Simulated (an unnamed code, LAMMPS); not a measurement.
## How settings change the result for free surface of ionic liquid triethylsulfonium acetate with Li salt at 300 K (95 atoms)

Aim: see how far forces, energy and gap of free surface of ionic liquid triethylsulfonium acetate with Li salt at 300 K (95 atoms) move when the settings change, and what each change costs. A setting counts as converged where the r.m.s. difference of forces stays under 1 % of the r.m.s. force.

Calculated with the unnamed code; Kohn-Sham DFT, PBE+D4, PAW (set soft_2), plane waves.

## Step 1: Starting point

The cell holds 95 atoms: 26 C, 3 S, 57 H, 8 O and 1 Li. Its edges and angles: a = 9.537 Å, b = 9.537 Å, c = 22.261 Å, α = 90.0°, β = 90.0°, γ = 90.0°. 3 triethylsulfonium, 4 acetate, 1 Li+ placed at random, at 1.07 g/cm³, as a film with 12 Å of vacuum; overlaps pushed apart, then 10 ps at 340 K with Joung-Cheatham ions (J. Phys. Chem. B 112, 9020 (2008)); MMFF94 bonds, angles, torsions, charges and radii (Halgren, J. Comput. Chem. 17, 490 (1996)) in harmonic and 12-6 forms; charges of ions scaled by 0.8. Snapshot after 30 ps at 300 K and fixed volume. Vacuum lies along c.

Limits known from the start: The network of contacts between molecules at the start is that of the classical potential that made the cell, and needn't be the one that DFT or experiment would give. Only the Γ point is sampled in the main run, in a cell whose shortest periodic width is 10 Å.

## Step 2: Making the structure

A classical potential supplies the starting structure, since it reaches far longer times than DFT.

This step: classical MD, Joung-Cheatham ions (J. Phys. Chem. B 112, 9020 (2008)); MMFF94 bonds, angles, torsions, charges and radii (Halgren, J. Comput. Chem. 17, 490 (1996)) in harmonic and 12-6 forms; charges of ions scaled by 0.8 (LAMMPS 22 Jul 2025 - Update 4).

File in.lmp:

```
# free surface of ionic liquid triethylsulfonium acetate with Li salt
units real
atom_style full
boundary p p p
bond_style harmonic
angle_style harmonic
dihedral_style opls
improper_style harmonic
special_bonds lj 0 0 0.5 coul 0 0 0.75
read_data data.lmp
neigh_modify delay 0 every 1 check yes one 4000
comm_modify cutoff 12.0
timestep 0.5
thermo_style custom step time temp pe press density
thermo_modify norm yes
# push overlapping molecules apart
pair_style soft 2.6
pair_coeff * * 0.0
variable a equal ramp(1,60)
fix ad all adapt 1 pair soft a * * v_a
velocity all create 340 186097 mom yes dist gaussian
fix lim all nve/limit 0.03
fix lan all langevin 340 340 50 186098 zero yes
thermo 1000
run 3000 post no
unfix ad
pair_style lj/cut/coul/long 8.6
pair_modify mix arithmetic
pair_coeff 1 1 0.0678 3.3680   # C
pair_coeff 2 2 0.2681 3.6400   # S
pair_coeff 3 3 0.0216 2.5400   # H
pair_coeff 4 4 0.0678 3.4070   # C
pair_coeff 5 5 0.0763 3.0960   # O
pair_coeff 6 6 0.3367 1.4094   # Li
# [... 18 lines left out ...]
compute msd all msd com yes
thermo 7500
fix md all nvt temp 300 300 100
run 30000 post no
print "== T300: mean square displacement over the hold $(c_msd[4]:%.2f) A^2"
unfix md
uncompute msd
write_dump all custom T300.dump id type xs ys zs modify sort id
```

Launch:

```console
$ lmp -in in.lmp -log none -nocite
```

Numbers of over 12 decimals in the logs are rounded to 6 here.

The program printed:

```text
LAMMPS (22 Jul 2025 - Update 4)
Reading data file ...
  orthogonal box = (0 0 0) to (9.5373 9.5373 22.26098)
  95 atoms
  orthogonal box = (0 0 0) to (9.5373 9.5373 22.26098)
  87 bonds
  153 angles
  159 dihedrals
  4 impropers
WARNING: Bond/angle/dihedral extent > half of periodic box length
   Step          Time           Temp          PotEng         Press         Density
         0   0              340            0.052281015    883.66549      0.49274571
      1000   500            326.82085      1.0036112      5854.9365      0.49274571
      2000   1000           321.89603      1.0079876      6760.1288      0.49274571
      3000   1500           359.76718      0.88758138     1403.7224      0.49274571
WARNING: Bond/angle/dihedral extent > half of periodic box length
PPPM initialization ...
WARNING: System is not charge neutral, net charge = -0.0003
  G vector (1/distance) = 0.28233839
  grid = 5 5 9
  estimated relative force accuracy = 4.963672e-05
WARNING: Bond/angle/dihedral extent > half of periodic box length
   Step          Time           Temp          PotEng         Press         Density
      3000   1500           359.76718     -0.94472933    -6417.1631      0.49274571
[... 17 lines left out ...]
WARNING: Bond/angle/dihedral extent > half of periodic box length
   Step          Time           Temp          PotEng         Press         Density
      2000   1000           390.51964     -2.0466481      1105.5423      0.49274571
[... 5 lines left out ...]
WARNING: Bond/angle/dihedral extent > half of periodic box length
WARNING: Bond/angle/dihedral extent > half of periodic box length
   Step          Time           Temp          PotEng         Press         Density
[... 4 lines left out ...]
WARNING: Bond/angle/dihedral extent > half of periodic box length
WARNING: Bond/angle/dihedral extent > half of periodic box length
   Step          Time           Temp          PotEng         Press         Density
[... 2 lines left out ...]
     30000   29000          311.30573     -2.2900077      6164.1743      0.49274571
     37500   36500          314.45515     -2.4041478      440.38586      0.49274571
     45000   44000          302.47271     -2.4226553      1433.0344      0.49274571
     47000   46000          351.18514     -2.2281626      86.897616      0.49274571
WARNING: Bond/angle/dihedral extent > half of periodic box length
== T300: mean square displacement over the hold 47.35 A^2
```

The input also reads data.lmp (atoms, bonds and types; not printed here).

## Step 3: Plane-wave single point

The first run fixes the reference, at a cutoff of 420 eV.

File input.yaml:

```yaml
crystal:
  lattice:
    - [9.5373, 0.0, 0.0]
    - [0.0, 9.5373, 0.0]
    - [0.0, 0.0, 22.26098]
  atoms:
    - { symbol: C, position: [0.3901, 0.29978, 0.70637] }
    - { symbol: C, position: [0.24478, 0.32172, 0.72618] }
    - { symbol: S, position: [0.154, 0.15161, 0.73901] }
    - { symbol: C, position: [0.0934, 0.12139, 0.66544] }
    - { symbol: C, position: [0.08232, 0.96822, 0.65273] }
    - { symbol: C, position: [0.98737, 0.2196, 0.77124] }
    - { symbol: C, position: [0.88877, 0.10002, 0.77908] }
    - { symbol: H, position: [0.43708, 0.39604, 0.70594] }
    - { symbol: H, position: [0.4407, 0.22544, 0.73691] }
    - { symbol: H, position: [0.37913, 0.2454, 0.66311] }
    - { symbol: H, position: [0.17999, 0.38818, 0.69627] }
    - { symbol: H, position: [0.26078, 0.37613, 0.76704] }
    - { symbol: H, position: [0.98872, 0.16071, 0.66345] }
    - { symbol: H, position: [0.16058, 0.18201, 0.63412] }
    - { symbol: H, position: [0.05075, 0.91116, 0.69352] }
    - { symbol: H, position: [0.19321, 0.94196, 0.64605] }
    - { symbol: H, position: [0.01261, 0.94519, 0.61316] }
    - { symbol: H, position: [0.00319, 0.27646, 0.81356] }
    - { symbol: H, position: [0.95575, 0.28874, 0.73981] }
    - { symbol: H, position: [0.93563, 0.04586, 0.81896] }
    - { symbol: H, position: [0.77675, 0.12885, 0.78222] }
    - { symbol: H, position: [0.89314, 0.02447, 0.74177] }
    - { symbol: C, position: [0.67133, 0.67803, 0.23105] }
    - { symbol: C, position: [0.54547, 0.72852, 0.27006] }
    - { symbol: S, position: [0.4361, 0.8596, 0.23221] }
    - { symbol: C, position: [0.29654, 0.88064, 0.29105] }
    - { symbol: C, position: [0.17268, 0.95779, 0.26371] }
    - { symbol: C, position: [0.5389, 0.00797, 0.2573] }
    - { symbol: C, position: [0.48348, 0.14803, 0.2288] }
    - { symbol: H, position: [0.6472, 0.63102, 0.18441] }
    - { symbol: H, position: [0.74451, 0.75908, 0.2216] }
    - { symbol: H, position: [0.71668, 0.5925, 0.25551] }
    - { symbol: H, position: [0.57615, 0.76137, 0.31397] }
    - { symbol: H, position: [0.48296, 0.63238, 0.28031] }
    - { symbol: H, position: [0.27136, 0.7741, 0.30042] }
    - { symbol: H, position: [0.33815, 0.92048, 0.3347] }
    - { symbol: H, position: [0.20025, 0.05026, 0.2427] }
    - { symbol: H, position: [0.10763, 0.89603, 0.23258] }
    - { symbol: H, position: [0.09466, 0.99487, 0.3006] }
    - { symbol: H, position: [0.65181, 0.98313, 0.2455] }
    - { symbol: H, position: [0.53007, 0.0115, 0.30833] }
    - { symbol: H, position: [0.39739, 0.18946, 0.25381] }
    - { symbol: H, position: [0.43082, 0.12366, 0.18368] }
    - { symbol: H, position: [0.57125, 0.22257, 0.22041] }
    - { symbol: C, position: [0.12016, 0.78936, 0.43943] }
    - { symbol: C, position: [0.02652, 0.6645, 0.44588] }
    - { symbol: S, position: [0.85035, 0.71724, 0.41825] }
    - { symbol: C, position: [0.75046, 0.56042, 0.44353] }
    - { symbol: C, position: [0.78529, 0.43535, 0.40667] }
    - { symbol: C, position: [0.8066, 0.84074, 0.48092] }
    - { symbol: C, position: [0.6756, 0.92259, 0.4687] }
    - { symbol: H, position: [0.11419, 0.8307, 0.3929] }
    - { symbol: H, position: [0.08693, 0.87643, 0.47094] }
    - { symbol: H, position: [0.21946, 0.75711, 0.45693] }
    - { symbol: H, position: [0.05709, 0.57094, 0.42563] }
    - { symbol: H, position: [0.0171, 0.63657, 0.49468] }
    - { symbol: H, position: [0.63326, 0.5789, 0.44559] }
    - { symbol: H, position: [0.77321, 0.54274, 0.49291] }
    - { symbol: H, position: [0.89573, 0.417, 0.39925] }
    - { symbol: H, position: [0.7296, 0.44197, 0.36041] }
    - { symbol: H, position: [0.74542, 0.34916, 0.43228] }
    - { symbol: H, position: [0.79665, 0.78329, 0.52317] }
    - { symbol: H, position: [0.88884, 0.91461, 0.4831] }
    - { symbol: H, position: [0.6558, 0.9986, 0.50302] }
    - { symbol: H, position: [0.67278, 0.97948, 0.42273] }
    - { symbol: H, position: [0.58175, 0.86076, 0.46772] }
    - { symbol: C, position: [0.7579, 0.74407, 0.69718] }
    - { symbol: C, position: [0.85322, 0.65222, 0.66272] }
    - { symbol: O, position: [0.85826, 0.671, 0.60708] }
    - { symbol: O, position: [0.93485, 0.57797, 0.69294] }
    - { symbol: H, position: [0.72962, 0.8377, 0.6703] }
    - { symbol: H, position: [0.80398, 0.77183, 0.73904] }
    - { symbol: H, position: [0.6574, 0.68632, 0.70261] }
    - { symbol: C, position: [0.4358, 0.31089, 0.47132] }
    - { symbol: C, position: [0.4339, 0.25345, 0.40871] }
    - { symbol: O, position: [0.39144, 0.13116, 0.40247] }
    - { symbol: O, position: [0.50438, 0.32288, 0.37119] }
    - { symbol: H, position: [0.36616, 0.25141, 0.50116] }
    [... 11 atom lines left out ...]
    - { symbol: O, position: [0.20082, 0.61617, 0.58921] }
    - { symbol: O, position: [0.32626, 0.66468, 0.67298] }
    - { symbol: H, position: [0.44792, 0.66194, 0.54014] }
    - { symbol: H, position: [0.51279, 0.77078, 0.60127] }
    - { symbol: H, position: [0.37633, 0.82393, 0.56032] }
    - { symbol: Li, position: [0.02452, 0.54124, 0.61729] }
kpoints:
  mp_grid: { grid: [1, 1, 1] }
hamiltonian:
  xc: pbe
  dispersion: d4
scf:
  occupations: { method: fixed }
output:
  forces: true
  populations: true
  dos:
    method: { smearing: { sigma: 0.15 } }
    de: 0.1
    projected: { site_lists: { C: [C], H: [H], Li: [Li], O: [O], S: [S] } }
  eigenvalues: true
  bader: true
  write_density: true
  write_potential: true
  volumetric_format: npy
```

Launch:

```console
$ dft run input.yaml --threads 4 --pin off --max-ram 8192MiB --backend cpu --events-out ev --progress --plain --runs-dir out
```

The program printed:

```text
Engine: dft, aarch64-unknown-linux-gnu
Pseudopotentials: kind: paw
Pseudopotential: C, paw, valence charge 4, recommended cutoff 420 eV (normal), C.paw
Pseudopotential: S, paw, valence charge 6, recommended cutoff 420 eV (normal), S.paw
Pseudopotential: H, paw, valence charge 1, recommended cutoff 420 eV (normal), H.paw
Pseudopotential: O, paw, valence charge 6, recommended cutoff 420 eV (normal), O.paw
Pseudopotential: Li, paw, valence charge 3, recommended cutoff 420 eV (normal), Li.paw
Functional definition: PBE
  parameter kappa = 0.804
  parameter beta = 0.066725
  exchange = pbe_x(kappa = kappa, mu = beta*pi^2/3)
  correlation = pbe_c(beta = beta)
Crystal: 95 atoms, lattice volume = 2024.861 Å³
Basis set: ecut = 420 eV, 39611 PW (Γ), exchange–correlation on 128×128×300 points (8 copies of the dense FFT grid, shifted against one another)
Bands: 210, of which v1, the nominal top of the filled ones, is band 115 counted from 1 (114 counted from 0)
Symmetry: 1 space group operations
Space group: P1 (ITA 1), of the structure as read, at distance tolerance 1.3e-4 Å
k-points: 1
Non-local potential: C, projectors of the file, l = 0: 2, l = 1: 2, l = 2: 1
Non-local potential: S, projectors of the file, l = 0: 2, l = 1: 2, l = 2: 2
Non-local potential: H, projectors of the file, l = 0: 2, l = 1: 1
Non-local potential: O, projectors of the file, l = 0: 2, l = 1: 2, l = 2: 1
Non-local potential: Li, projectors of the file, l = 0: 3, l = 1: 2, l = 2: 1
PAW form: soft (Blöchl's): semilocal exchange-correlation on the pseudo side does not see the compensation charge
PAW one-centre angular grid: C, 110 points (default); XC on 64 Gauss nodes
PAW one-centre angular grid: S, 110 points (default); XC on 64 Gauss nodes
PAW one-centre angular grid: H, 110 points (default); XC on 64 Gauss nodes
PAW one-centre angular grid: O, 110 points (default); XC on 64 Gauss nodes
PAW one-centre angular grid: Li, 110 points (default); XC on 64 Gauss nodes
Initial density: superposition of atomic densities (neutral atoms: chi_scale 0, normalization atom), corrected by the library's trained network
Initial wavefunctions: pseudopotential atomic-orbital guess
Functional: x = pbe(κ = 0.804, μ = 0.219515), c = pbe(β = 0.066725)
SCF iter   1: F=—  HF=-14888.303289 eV  |F-HF|=—  |Δ(HF+E_count)|=         —  Δρ=5.73e-3  dr2=2.84e0  ethr=1.77e-3  ⟨swp⟩=5.0  Hψ=771  notcnv=0  defer=92
preconditioner: auto → Resta (q_TF=auto, 1.899 Å⁻¹)  ε∞=1.8  [insulator: Δε(μ)=3.182 eV  Ē_g=13.237 eV  n_scr=228 (ndim 8)  ℏωp=12.0 eV  f_vac=0.543  ε∞_Penn≈1.8  vacuum switching on, ρ_ref=1.3e-2 e/Å³]
SCF iter   2: F=—  HF=-14887.178912 eV  |F-HF|=—  |Δ(HF+E_count)|=    1.12e0  Δρ=3.65e-3  dr2=4.09e-1  ethr=1.23e-3  ⟨swp⟩=3.0  Hψ=357  notcnv=0  defer=93
SCF iter   3: F=—  HF=-14887.022989 eV  |F-HF|=—  |Δ(HF+E_count)|=   1.56e-1  Δρ=1.69e-3  dr2=8.89e-2  ethr=1.78e-4  ⟨swp⟩=2.0  Hψ=357  notcnv=0  defer=93
SCF iter   4: F=—  HF=-14887.003220 eV  |F-HF|=—  |Δ(HF+E_count)|=   1.98e-2  Δρ=1.21e-3  dr2=2.56e-2  ethr=3.87e-5  ⟨swp⟩=2.0  Hψ=235  notcnv=0  defer=93
SCF iter   5: F=—  HF=-14886.999134 eV  |F-HF|=—  |Δ(HF+E_count)|=   4.09e-3  Δρ=3.74e-4  dr2=2.51e-3  ethr=1.11e-5  ⟨swp⟩=2.0  Hψ=357  notcnv=0  defer=93
SCF iter   6: F=—  HF=-14886.999038 eV  |F-HF|=—  |Δ(HF+E_count)|=   9.63e-5  Δρ=1.67e-4  dr2=4.45e-4  ethr=1.09e-6  ⟨swp⟩=3.0  Hψ=233  notcnv=0  defer=92
SCF iter   7: F=—  HF=-14886.999075 eV  |F-HF|=—  |Δ(HF+E_count)|=   3.73e-5  Δρ=5.53e-5  dr2=5.61e-5  ethr=1.94e-7  ⟨swp⟩=2.0  Hψ=232  notcnv=0  defer=92
SCF iter   8: F=—  HF=-14886.999896 eV  |F-HF|=—  |Δ(HF+E_count)|=   8.21e-4  Δρ=1.95e-5  dr2=5.40e-6  ethr=2.44e-8  ⟨swp⟩=2.0  Hψ=232  notcnv=0  defer=91
SCF iter   9: F=—  HF=-14886.999899 eV  |F-HF|=—  |Δ(HF+E_count)|=   2.27e-6  Δρ=8.06e-6  dr2=8.12e-7  ethr=2.35e-9  ⟨swp⟩=2.0  Hψ=232  notcnv=0  defer=91
SCF iter  10: F=—  HF=-14886.999899 eV  |F-HF|=—  |Δ(HF+E_count)|=   5.68e-7  Δρ=3.19e-6  dr2=1.42e-7  ethr=3.53e-10  ⟨swp⟩=2.0  Hψ=231  notcnv=0  defer=91
SCF iter  11: F=-14886.999899 eV  HF=-14886.999899 eV  |F-HF|=2.55e-11  |Δ(HF+E_count)|=   6.70e-8  Δρ=1.33e-6  dr2=2.81e-8  ethr=4.35e-11  ⟨swp⟩=28.0  Hψ=2446  notcnv=0
SCF 1 converged in 11 iterations: F = -14886.999899 eV  dr2 = 2.81e-8
  greatest PAW one-centre occupation: 1.000 electrons in one spin orbital (limit 2), on the Li atom at site 94 (counted from 0), in its partial waves of l = 0
WARN: The output density's exchange-correlation potential varies sharply where the density is thin. Do not read a vacuum level from v_tot or v_xc, or from such a field of the output density. On a cell that repeats whose density bears no net charge and no dipole along the vacuum's axis use v_es (v_loc + v_h of the components); [...]
SCF converged after 11 iterations
Free energy (F): -14886.999899 eV
Harris-Foulkes:  -14886.999899 eV  (|F-HF|=2.55e-11)
Internal energy: -14886.999899 eV  (E = F + TS)
E sigma→0 (E₀):  -14886.999899 eV
Fermi energy:    -0.871365 eV
--- Per-component energies (eV) ---
  E_band       = -2217.717493
  E_kinetic    = 4905.780183
  E_local      = -53256.174467  (includes V_loc(G=0)·N_el)
  E_nonlocal   = 1243.216151
  E_hartree    = 24328.074056
  E_xc         = -2651.847943
  E_vxc        = -3232.023903  (∫ρ·V_xc dr)
  E_paw        = -5705.252416  (= ΣΔE_a)
  E_vpaw       = -534.601217  (= ΣTr[D̂ρ^β])
  E_aug_tail   = -0.058290  (compensation charges beyond the density's cutoff)
  E_ewald      = 16252.667327
  E_disp       = -3.404500  (pairwise vdW)
  E_smearing   = -0.000000  (= −TS)
  E_closure    = 0.000000  (closes the sum)
  Σ components = -14886.999899   (vs F -14886.999899, Δ=0.00e0)
--- Forces (eV/Å), atoms counted from 1 ---
  atom   1  C     -1.12076802    -3.74214006    -1.06713887
  atom   2  C     -1.04315976     0.14695539     0.11320917
  atom   3  S      0.22753414     1.81020253     1.19897727
  atom   4  C     -0.53761762     0.22005223    -1.16724184
  atom   5  C      0.98665699    -0.69606881    -0.34623855
  atom   6  C      1.07523546    -1.44257136     1.60284148
  atom   7  C      0.34360965    -1.35426303     0.57664685
  atom   8  H      1.59349386     2.45594557    -0.51841518
  atom   9  H      0.40232621     0.11291370     0.11804343
  atom  10  H      0.99696763     0.38713005    -0.37595702
  atom  11  H      0.08945575    -0.29971554     0.12989819
  atom  12  H     -0.89465539     0.50417142     1.64294437
  atom  13  H     -0.77334511     1.07020759    -0.08895011
  atom  14  H     -0.32541360    -0.26604572     0.13538403
[...]
atom  94  H     -0.21150149     0.00042068    -0.24781543
  atom  95  Li     0.36449586    -0.12621005    -0.73443804
  max |Σ_I F_I| component: 6.11e-5 eV/Å
--- Band table (eV) ---
  k-point 0: bands = ["-43.6943", "-22.1304", "-21.6964", "-21.4148", [... 194 levels ...], "6.2578", "6.2627", "6.3573", "6.3922", "6.4078", "6.4324", "6.5071", "6.5233", "6.5720", "6.6217", "6.6985", "6.7362"]
--- Löwdin populations: 95 sites ---
  site symbol       q [e]
     0      C      4.4597
     1      C      4.3278
     2      S      5.2467
[...]
94     Li      2.2624
  spilling = 0.015039 (of n_electrons = 230.000000)
--- Bader charges: 95 sites ---
  site symbol  charge [e]  shift [e]
     0      C      0.0239     0.0201
     1      C     -0.1024     0.0238
     2      S      0.3040     0.0012
[...]
94     Li      0.8919     0.0009
  estimated error of the sums over rays = 3.8e-4 e
```

Run time: 6.1 min. Hardware: 4 threads of Arm Neoverse V1, shared host; peak memory 1.7 GiB.

The program notes that the exchange-correlation potential is rough where the density is thin.

Numbers from this run:

```
free energy                                      : -14886.9999 eV
free energy per atom                             : -156.7053 eV/atom
SCF cycles                                       : 11
r.m.s. force component                           : 0.9544 eV/Å
longest force                                    : 4.05 eV/Å
Fermi energy                                     : -0.8714 eV
gap (highest filled to lowest empty level) : 0.241 eV
spilling of the projection                       : 0.01504
```

The r.m.s. force component of 0.95 eV/Å sets the scale for the differences below.

[end of part 1 of 4]

[Logs are printed without paths, hosts, clocks, repeated set-up lines and the standing remarks that a program may print on its own settings, such as how far it seeks lower states.]

[Hosts, paths, dates, database ids (printed as entryN), source tags and the programs' standing remarks are cut or masked in the printed files.]

[The MMFF94 radii named for the starting cell were scaled by 0.96; in molecules described by MMFF94, hydrogen bound to N, O or S took a small fixed 12-6 site in their place.]
